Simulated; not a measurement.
# From PBEsol to G0W0: In2Se3 (layers cut from the bulk crystal), part 2 of 2

How far does one-shot GW move the PBEsol gap of In2Se3 (layers cut from the bulk crystal)?

PBEsol, then G0W0 on it, plane waves, PAW. Known limits of the many-body steps: not at the basis limit; coarse mesh for a sheet; no spin-orbit coupling.

So far. Step 2 (The PBEsol band structure): The gap is indirect, with the least direct gap 0.26 eV higher.

### Step 3. The quasiparticle correction

Now the one-shot GW correction: screening in the RPA, then the self-energy of the levels asked for. This step takes PAW set soft_1 files.

This step: G0W0 on PBEsol, plane waves, PAW; PAW set soft_1.

input.yaml

```yaml
crystal:
  lattice:
    - [3.9010316537, 0.0005764493, 0.0]
    - [-1.9515920352, 3.3786674895, 0.0]
    - [0.0, 0.0, 36.0]
  atoms:
    - { symbol: Se, position: [0.3357286195, 0.6691266763, 0.4114452661] }
    - { symbol: In, position: [0.6689993375, 0.3357468449, 0.4490245448] }
    - { symbol: Se, position: [0.002670878, 0.002662688, 0.5] }
    - { symbol: In, position: [0.3363424185, 0.6695785311, 0.5509754552] }
    - { symbol: Se, position: [0.6696131365, 0.3361986997, 0.5885547339] }
  periodic: [true, true, false]
kpoints:
  mp_grid: { grid: [6, 6, 1] }
hamiltonian:
  xc: pbesol
  pseudopotentials: { kind: paw, paw: { folder: soft_1 }, xc_functional: pbe }
scf:
  occupations: { method: fixed }
  convergence: { dr2_threshold: 1.0e-10 }
gw:
  n_empty_bands: 380
  ecut_chi: 50.0
  qp_bands: [v2, c2]
  qp_kpoints: band_edges
  screening: { model: contour_deformation }
```

Launch:

```bash
> dft run input.yaml --threads 4 --pin off --max-ram 17510MiB --backend cpu --events-out ev --progress --plain --runs-dir out
```

Numbers of over 12 decimals in the logs are rounded to 6 here.

What it wrote:

```text
[...]
Crystal: 5 atoms, lattice volume = 474.531 Å³
Basis set: ecut = 420 eV, 9401 PW (Γ)
Bands: 45, of which v1, the nominal top of the filled ones, is band 37 counted from 1 (36 counted from 0)
Symmetry: 2 space group operations
[...]
k-points: 20 of 36
[...]
iter 1 solved again at ethr=3.10e-3 eV; its pass at ethr=3.10e-3 eV (dr2=2.29e0 eV) is discarded
[...]
SCF iter  12: F=-27325.889250 eV  HF=-27325.889250 eV  |F-HF|=2.07e-10  |Δ(HF+E_count)|=  4.73e-11  Δρ=4.73e-8  dr2=1.32e-11  ethr=1.00e-12  ⟨swp⟩=23.1  Hψ=6046  notcnv=0
SCF 1 converged in 12 iterations: F = -27325.889250 eV  dr2 = 1.32e-11
[...]
NSCF: frozen V_eff on 20 k-points
G₀W₀ screening: q 1/20
[... further progress lines ...]
[...]
SCF converged after 12 iterations
Free energy (F): -27325.889250 eV
[...]
Internal energy: -27325.889250 eV  (E = F + TS)
E sigma→0 (E₀):  -27325.889250 eV
Fermi energy:    -6.131331 eV
[...]
--- Band table (eV; the first three rows and the last of 20) ---
  k-point 0: bands = [... 33 lower, -6.2441, -6.2426, -6.1479, -6.1458, -4.5459, -3.1542, -2.9136, -0.9583 (-0.9583°), ... 4 higher]
  k-point 1: bands = [... 33 lower, -7.1820, -6.7284, -6.5623, -6.1313, -3.5501, -3.2558, -1.7884, -0.8952 (-0.8952°), ... 4 higher]
  k-point 2: bands = [... 33 lower, -7.6377, -7.1250, -6.5689, -6.2876, -5.0878, -2.9873, -2.1168, -0.5444, ... 4 higher]
  k-point 19: bands = [... 33 lower, -8.0956, -7.3696, -6.5053, -6.3818, -5.7536, -3.2903, -2.2590, -0.8008, ... 4 higher]
  ° read free of the cell's end (the report's vacuum.weakly_bound_levels)
--- G₀W₀: contour deformation, 8 samples at zero and on the imaginary axis and 1 off it, 36 q-points, 380 empty bands' worth ---
  eigenvalues of the whole cell's RPA ε∞ on this k-mesh (on a slab, of 1 + 4πα/V) = 1.2229, 5.5328, 5.5341; static W/v taken at q = 0 is 0.371464
  gw.qp_kpoints: band_edges: 20 of 20 stored k-points solved, in 1 pass; an edge of the gap read off the rows below is read off those points alone
  `?` marks the rows in doubt; gw_qp.tsv's column doubts and the gw_qp event give each row's grounds
    ik  band        ε_KS         Σx   Σc(E_QP)       V_xc       Z   E_QP_lin       E_QP  E_QP is
     0    36     -6.1479   -18.2123     1.9729   -16.0849  0.6815    -6.3054    -6.3022  root
     0    37     -6.1458   -18.2127     1.9722   -16.0863  0.6815    -6.3031    -6.2999  root
     0    38     -4.5459   -11.0515    -2.7846   -14.3306  0.7076    -3.9881    -4.0514  root ?
     0    39     -3.1542   -10.0097    -3.3067   -14.2967  0.7112    -2.4300    -2.1739  root ?
     1    36     -6.5623   -17.7343     2.1092   -15.4468  0.6690    -6.7450    -6.7405  root
     1    37     -6.1313   -18.0151     1.9342   -15.9423  0.6833    -6.2723    -6.2699  root
     1    38     -3.5501   -11.2069    -3.3182   -15.0762  0.6952    -2.9025    -2.9990  root ?
     1    39     -3.2558   -10.3953    -3.2152   -14.5558  0.7012    -2.5855    -2.3105  root ?
     2    36     -6.5689   -17.3453     2.1622   -14.9800  0.6693    -6.7787    -6.7721  root
     2    37     -6.2876   -17.9495     1.9746   -15.8220  0.6811    -6.4436    -6.4404  root
     2    38     -5.0878   -10.2894    -2.8952   -13.6465  0.7066    -4.5751    -4.6259  root
     2    39     -2.9873   -10.2801    -3.4617   -14.7078  0.6935    -2.2809    -2.0214  root ?
     3    36     -6.5057   -17.5203     2.1436   -15.1754  0.6695    -6.7119    -6.7070  root
     3    37     -6.3815   -17.9489     2.0025   -15.7854  0.6779    -6.5460    -6.5424  root
     3    38     -5.7532   -10.6572    -2.4651   -13.5361  0.7043    -5.3062    -5.3393  root
     3    39     -3.2899    -9.7030    -3.3913   -14.0319  0.6974    -2.6280    -2.3523  root ?
     4    36     -6.5638   -17.7341     2.1095   -15.4462  0.6690    -6.7466    -6.7421  root
     4    37     -6.1324   -18.0137     1.9346   -15.9403  0.6833    -6.2735    -6.2711  root
     4    38     -3.5475   -11.2035    -3.3197   -15.0744  0.6952    -2.8999    -2.9964  root ?
     4    39     -3.2583   -10.3994    -3.2139   -14.5586  0.7013    -2.5878    -2.3129  root ?
     5    36     -6.9502   -17.2045     2.1872   -14.8153  0.6730    -7.1613    -7.1522  root
     5    37     -6.3779   -17.4717     2.0738   -15.2184  0.6755    -6.5614    -6.5573  root
     5    38     -3.7101   -11.2995    -3.2690   -15.1030  0.6931    -3.0891    -3.1754  root ?
     5    39     -3.0911   -10.9336    -3.3353   -15.2335  0.7165    -2.3589    -2.1266  root ?
     6    36     -7.1387   -16.8805     2.2231   -14.4525  0.6507    -7.3530    -7.3436  root
     6    37     -6.4878   -17.6113     2.0909   -15.3340  0.6739    -6.6789    -6.6742  root
     6    38     -4.5796   -11.1234    -2.8425   -14.4517  0.6996    -4.0339    -4.0938  root ?
     6    39     -3.0899   -10.6496    -3.3305   -14.9271  0.6911    -2.4085    -2.1429  root ?
     7    36     -7.1381   -16.8804     2.2229   -14.4525  0.6505    -7.3522    -7.3430  root
     7    37     -6.4882   -17.6110     2.0912   -15.3334  0.6739    -6.6793    -6.6746  root
     7    38     -4.5791   -11.1214    -2.8434   -14.4507  0.6996    -4.0333    -4.0932  root ?
     7    39     -3.0897   -10.6517    -3.3303   -14.9291  0.6910    -2.4082    -2.1425  root ?
     8    36     -6.9500   -17.2039     2.1873   -14.8146  0.6731    -7.1610    -7.1519  root
     8    37     -6.3780   -17.4714     2.0741   -15.2178  0.6754    -6.5615    -6.5574  root
     8    38     -3.7075   -11.2979    -3.2703   -15.1030  0.6931    -3.0863    -3.1728  root ?
     8    39     -3.0926   -10.9353    -3.3346   -15.2345  0.7150    -2.3619    -2.1279  root ?
     9    36     -6.5627   -17.7342     2.1093   -15.4466  0.6690    -6.7454    -6.7409  root
     9    37     -6.1316   -18.0147     1.9343   -15.9418  0.6833    -6.2726    -6.2702  root
     9    38     -3.5494   -11.2060    -3.3186   -15.0757  0.6952    -2.9018    -2.9983  root ?
     9    39     -3.2565   -10.3964    -3.2148   -14.5566  0.7013    -2.5860    -2.3112  root ?
    10    36     -6.5682   -17.3458     2.1616   -14.9811  0.6693    -6.7779    -6.7713  root
    10    37     -6.2889   -17.9484     1.9752   -15.8202  0.6810    -6.4450    -6.4419  root
    10    38     -5.0887   -10.2889    -2.8948   -13.6456  0.7066    -4.5761    -4.6269  root
    10    39     -2.9880   -10.2801    -3.4615   -14.7074  0.6936    -2.2816    -2.0222  root ?
    11    36     -7.1383   -16.8798     2.2230   -14.4519  0.6507    -7.3526    -7.3432  root
    11    37     -6.4873   -17.6125     2.0906   -15.3355  0.6740    -6.6782    -6.6736  root
    11    38     -4.5821   -11.1225    -2.8416   -14.4498  0.6996    -4.0366    -4.0964  root ?
    11    39     -3.0894   -10.6497    -3.3306   -14.9274  0.6911    -2.4079    -2.1422  root ?
    12    36     -7.3340   -16.5340     2.2803   -14.0437  0.6480    -7.5496    -7.5439  root
    12    37     -6.9042   -17.4743     2.1460   -15.1296  0.6814    -7.1091    -7.1030  root
    12    38     -3.8025   -10.8537    -3.2745   -14.6527  0.6965    -3.1966    -3.2780  root ?
    12    39     -3.7984   -10.8517    -3.2765   -14.6527  0.6965    -3.1922    -3.2737  root ?
    13    36     -7.1380   -16.8802     2.2229   -14.4523  0.6505    -7.3521    -7.3429  root
    13    37     -6.4881   -17.6113     2.0911   -15.3338  0.6739    -6.6791    -6.6744  root
    13    38     -4.5797   -11.1212    -2.8431   -14.4502  0.6996    -4.0340    -4.0939  root ?
    13    39     -3.0895   -10.6517    -3.3303   -14.9292  0.6910    -2.4080    -2.1423  root ?
    14    36     -6.5687   -17.3454     2.1620   -14.9803  0.6693    -6.7785    -6.7719  root
    14    37     -6.2879   -17.9492     1.9748   -15.8215  0.6811    -6.4440    -6.4408  root
    14    38     -5.0880   -10.2893    -2.8951   -13.6463  0.7066    -4.5753    -4.6261  root
    14    39     -2.9875   -10.2801    -3.4617   -14.7077  0.6935    -2.2811    -2.0216  root ?
    15    36     -6.9503   -17.2047     2.1871   -14.8155  0.6730    -7.1614    -7.1523  root
    15    37     -6.3778   -17.4718     2.0737   -15.2186  0.6754    -6.5614    -6.5573  root
    15    38     -3.7110   -11.3000    -3.2685   -15.1031  0.6930    -3.0901    -3.1764  root ?
    15    39     -3.0906   -10.9330    -3.3356   -15.2331  0.7170    -2.3579    -2.1261  root ?
    16    36     -6.5045   -17.5216     2.1428   -15.1776  0.6696    -6.7106    -6.7057  root
    16    37     -6.3829   -17.9480     2.0032   -15.7837  0.6779    -6.5476    -6.5440  root
    16    38     -5.7549   -10.6573    -2.4639   -13.5348  0.7043    -5.3081    -5.3412  root
    16    39     -3.2914    -9.7019    -3.3908   -14.0304  0.6974    -2.6296    -2.3538  root ?
    17    36     -7.1385   -16.8799     2.2230   -14.4520  0.6507    -7.3529    -7.3434  root
    17    37     -6.4871   -17.6126     2.0905   -15.3357  0.6740    -6.6781    -6.6734  root
    17    38     -4.5823   -11.1232    -2.8413   -14.4502  0.6996    -4.0368    -4.0966  root ?
    17    39     -3.0895   -10.6489    -3.3306   -14.9266  0.6911    -2.4080    -2.1423  root ?
    18    36     -7.1388   -16.8804     2.2231   -14.4524  0.6506    -7.3532    -7.3437  root
    18    37     -6.4875   -17.6118     2.0907   -15.3347  0.6739    -6.6786    -6.6739  root
    18    38     -4.5805   -11.1238    -2.8419   -14.4515  0.6996    -4.0349    -4.0947  root ?
    18    39     -3.0898   -10.6488    -3.3305   -14.9264  0.6911    -2.4085    -2.1428  root ?
    19    36     -6.5053   -17.5206     2.1434   -15.1760  0.6695    -6.7116    -6.7066  root
    19    37     -6.3818   -17.9487     2.0027   -15.7850  0.6779    -6.5464    -6.5428  root
    19    38     -5.7536   -10.6572    -2.4648   -13.5358  0.7043    -5.3067    -5.3398  root
    19    39     -3.2903    -9.7027    -3.3912   -14.0315  0.6974    -2.6284    -2.3527  root ?
```

The job ended after 15 min (4 threads of Arm Neoverse V1, shared host; peak memory 3.7 GiB).

This step gave:

- bands summed: 417
- plane waves in the screening matrix: 365
- q-points in the mesh: 36
- G0W0 gap on the mesh: 0.9287 eV
- k of the valence top: 0, 0.1667, 0
- k of the conduction bottom: -0.5, 0, 0
- starting gap on the mesh: 0.3765 eV
- Z at the valence top: 0.6833
- Z at the conduction bottom: 0.7043
- least direct G0W0 gap on the computed points: 1.203 eV

The gap on the mesh goes from 0.38 eV to 0.93 eV, a correction of +0.55 eV. Between the two edge states, bare exchange in place of the xc potential would open the gap by 4.95 eV, and correlation takes back 4.40 eV.

Limits: finite bands, cutoff and mesh; coarse mesh for a sheet; no spin-orbit coupling. v1 is the top filled band, c1 the lowest empty one. Levels before and after the correction, in eV, zero at the valence-band top of each column:

|  | conduction bottom | valence top |
| --- | --- | --- |
| Kohn-Sham | 0.38 | 0.00 |
| G0W0 | 0.93 | 0.00 |

|  | level | occupation | energy (eV) |
| --- | --- | --- | --- |
| Kohn-Sham | (0 0.167 0) v2 | 2 | -0.431 |
| Kohn-Sham | (0 0.167 0) v1 | 2 | 0.000 |
| Kohn-Sham | (0 0.167 0) c1 | 0 | 2.581 |
| Kohn-Sham | (0 0.167 0) c2 | 0 | 2.875 |
| Kohn-Sham | (-0.5 0 0) v2 | 2 | -0.373 |
| Kohn-Sham | (-0.5 0 0) v1 | 2 | -0.252 |
| Kohn-Sham | (-0.5 0 0) c1 | 0 | 0.376 |
| Kohn-Sham | (-0.5 0 0) c2 | 0 | 2.840 |
| G0W0 | (0 0.167 0) v2 | 2 | -0.471 |
| G0W0 | (0 0.167 0) v1 | 2 | 0.000 |
| G0W0 | (0 0.167 0) c1 | 0 | 3.271 |
| G0W0 | (0 0.167 0) c2 | 0 | 3.959 |
| G0W0 | (-0.5 0 0) v2 | 2 | -0.436 |
| G0W0 | (-0.5 0 0) v1 | 2 | -0.274 |
| G0W0 | (-0.5 0 0) c1 | 0 | 0.929 |
| G0W0 | (-0.5 0 0) c2 | 0 | 3.916 |

How the two edges are built up, in eV (the quasiparticle level is the starting level plus Σx plus Σc less Vxc):

| run | edge | start | Σx | Σc | Vxc | Z | QP |
| --- | --- | --- | --- | --- | --- | --- | --- |
| G0W0 | valence top | -6.13 | -18.02 | 1.93 | -15.94 | 0.68 | -6.27 |
| G0W0 | conduction bottom | -5.75 | -10.66 | -2.46 | -13.53 | 0.70 | -5.34 |

The mesh misses an edge: the PBEsol gap is 0.38 eV on it and 0.37 eV over path and its own mesh together. Taking the shift of +0.55 eV as rigid gives 0.92 eV for the zone.

### Step 4. Spin-orbit coupling

The many-body steps leave out spin-orbit coupling, so its effect is taken from a two-component run, with twice the bands.

This step: DFT, PBEsol with spin-orbit coupling, plane waves, PAW; PAW set soft_1.

input.yaml, as its differences from that of step 3:

```diff
@@ -14,13 +14,19 @@
   mp_grid: { grid: [6, 6, 1] }
+  band_path:
+    path:
+      - [0.0, 0.0, 0.0]
+      - [0.5, 0.0, 0.0]
+      - [0.3333333333, 0.3333333333, 0.0]
+      - [0.1, 0.0, 0.0]
+    npoints: 1
 hamiltonian:
   xc: pbesol
-  pseudopotentials: { kind: paw, paw: { folder: soft_1 }, xc_functional: pbe }
+  pseudopotentials: { kind: paw_fr, paw: { folder: soft_1 }, xc_functional: pbe }
 scf:
-  occupations: { method: fixed }
-  convergence: { dr2_threshold: 1.0e-10 }
-gw:
-  n_empty_bands: 380
-  ecut_chi: 50.0
-  qp_bands: [v2, c2]
-  qp_kpoints: band_edges
-  screening: { model: contour_deformation }
+  occupations: { method: fermi_dirac, width: 0.02 }
+  n_extra_bands: 10
+magnetization:
+  noncollinear: true
+  spin_orbit: true
+output:
+  eigenvalues: true
```

What it wrote:

```text
[...]
non-collinear run that drives no moment, with spin-orbit: no starting moment large enough to seed its density (crystal.atoms[].spin), no starting occupations that ask for one, no magnetisation constraint and no magnetic field, so the semilocal B_xc is pinned to zero
Crystal: 5 atoms, lattice volume = 474.531 Å³
Basis set: ecut = 420 eV, 9401 PW (Γ)
Bands: 84, of which v1, the nominal top of the filled ones, is band 74 counted from 1 (73 counted from 0)
Symmetry: 2 space group operations + 2 with time reversal
[...]
k-points: 20 of 36
Projection manifold: j_resolved (fully-relativistic pseudo-atomic orbitals)
[...]
SCF iter   1: F=—  HF=-27330.811675 eV  |F-HF|=—  |Δ(HF+E_count)|=         —  Δρ=1.63e-2  dr2=2.27e0  dr2_m=0.00e0 (ungated)  ethr=3.07e-3  |M|=0.00e0 ∫|m|=0.00e0 μB  |m|>n=0.0e0 m-floor=0.0e0 τ_xc=0.0e0  β_m=0.30  ⟨swp⟩=1.0  Hψ=6199  notcnv=0
[...]
spin=Noncollinear: Resta preconditioning applied to the charge; magnetization (m_x, m_y, m_z) channels mix plain (no charge-response kernel on spin).
SCF iter   2: F=—  HF=-27330.245257 eV  |F-HF|=—  |Δ(HF+E_count)|=   5.66e-1  Δρ=9.91e-3  dr2=6.05e-1  dr2_m=0.00e0 (ungated)  ethr=3.06e-3  |M|=0.00e0 ∫|m|=0.00e0 μB  |m|>n=0.0e0 m-floor=0.0e0 τ_xc=0.0e0  β_m=0.43  ⟨swp⟩=3.5  Hψ=1142  notcnv=0  defer=2
[...]
SCF iter   9: F=-27330.112091 eV  HF=-27330.112091 eV  |F-HF|=6.08e-8  |Δ(HF+E_count)|=   9.01e-7  Δρ=2.34e-6  dr2=4.19e-8  dr2_m=0.00e0 (ungated)  ethr=1.35e-10  |M|=0.00e0 ∫|m|=0.00e0 μB  |m|>n=0.0e0 m-floor=0.0e0 τ_xc=0.0e0  ⟨swp⟩=15.2  Hψ=4563  notcnv=0
SCF 1 converged in 9 iterations: F = -27330.112091 eV  dr2 = 4.19e-8
[...]
SCF converged after 9 iterations
Magnetization: |M| = 0.0000 μB,  M = (+0.0000, +0.0000, +0.0000) μB
Absolute magnetization: 0.0000 μB (∫|m|)
  site 0: m = (+0.0000, +0.0000, +0.0000) μB, |m| = 0.0000 μB  (R = 1.08 Å)
  site 1: m = (+0.0000, +0.0000, +0.0000) μB, |m| = 0.0000 μB  (R = 1.08 Å)
  site 2: m = (+0.0000, +0.0000, +0.0000) μB, |m| = 0.0000 μB  (R = 1.20 Å)
  site 3: m = (+0.0000, +0.0000, +0.0000) μB, |m| = 0.0000 μB  (R = 1.08 Å)
  site 4: m = (+0.0000, +0.0000, +0.0000) μB, |m| = 0.0000 μB  (R = 1.08 Å)
Free energy (F): -27330.112091 eV
[...]
Internal energy: -27330.112048 eV  (E = F + TS)
E sigma→0 (E₀):  -27330.112069 eV
Entropy (-TS):   -0.000043 eV (-0.009 meV/atom)
Fermi energy:    -5.886331 eV
[...]
--- Band table (eV; the first three rows and the last of 20) ---
  k-point 0: bands = [... 70 lower, -6.0935, -6.0935, -6.0067, -6.0067, -4.5295, -4.5295, -3.1484, -3.1484, ... 6 higher]
  k-point 1: bands = [... 70 lower, -6.5059, -6.5059, -6.1175, -6.1175, -3.5437, -3.5437, -3.2508, -3.2508, ... 6 higher]
  k-point 2: bands = [... 70 lower, -6.5975, -6.5975, -6.2471, -6.2471, -5.0819, -5.0819, -2.9792, -2.9792, ... 6 higher]
  k-point 19: bands = [... 70 lower, -6.5823, -6.5823, -6.3037, -6.3037, -5.7444, -5.7444, -3.2807, -3.2807, ... 6 higher]
```

Elapsed: 80 s, on 4 threads; peak memory 2.8 GiB; 5.2 min of CPU time.

Numbers from this step:

| Item | Value |
| --- | --- |
| gap | 0.2611 eV |
| valence top at | Γ |
| conduction bottom at | M |
| least direct gap | 0.5587 eV |
| cell height | 36 Å |
| thickness between outer atoms | 6.376 Å |
| ionisation potential (top face) | 6.007 eV |
| electron affinity (top face) | 5.746 eV |

The gap stands −0.11 eV against PBEsol.

With spin-orbit coupling the PBEsol gap goes from 0.367 eV to 0.261 eV, a change of −0.106 eV, read at the same corners and edge points and on the mesh. Added to the G0W0 gap, 0.920 eV (0.929 eV on the mesh, less 0.009 eV for edges off it), it gives 0.813 eV.

### Step 5. Outcome

```
PBEsol gap                           : 0.37 eV, indirect
G0W0 gap on the mesh                 : 0.93 eV, from k = (0.000, 0.167, 0.000) to k = (-0.500, 0.000, 0.000)
G0W0 gap over the zone (rigid shift) : 0.92 eV
with the spin-orbit change           : 0.81 eV
GW settings                          : 6×6×1 mesh, 380 empty bands, screening to 50 eV, PAW set soft_1 files
known limits                         : not at the basis limit; coarse mesh for a sheet
```

What this shows: The correction moves the gap on the mesh from 0.38 eV to 0.93 eV (+0.55 eV): the valence edge shifts by −0.14 eV and the conduction edge by +0.41 eV on the run's own scale; in a sheet such absolute shifts are far from their band limit. Z is 0.68 and 0.70 at the edges. The GW step took 15 min, about 71 times the 13 s of the PBEsol step. Bands and cutoff are finite, so the gap is not at the basis limit. The miss can reach some tenths of an eV and take either sign; the mesh is an error of its own. The mesh in the plane is coarse for a sheet; gap and any exciton binding can still move on denser ones.

[Paths, hosts, dates, memory and timing lines, banners, echoed tables and standing remarks are left out of the program output.]

[Logs are printed without paths, hosts, clocks, repeated set-up lines and the standing remarks that a program may print on its own settings, such as how far it seeks lower states.]

[Runs of the session that timed out or met a known fault of the program may be left out.]

[Cells called generated may have been cut or substituted from an entry of the Crystallography Open Database or the Materials Project.]

[Hosts, paths, dates, database ids (printed as entryN), source tags and the programs' standing remarks are cut or masked in the printed files.]
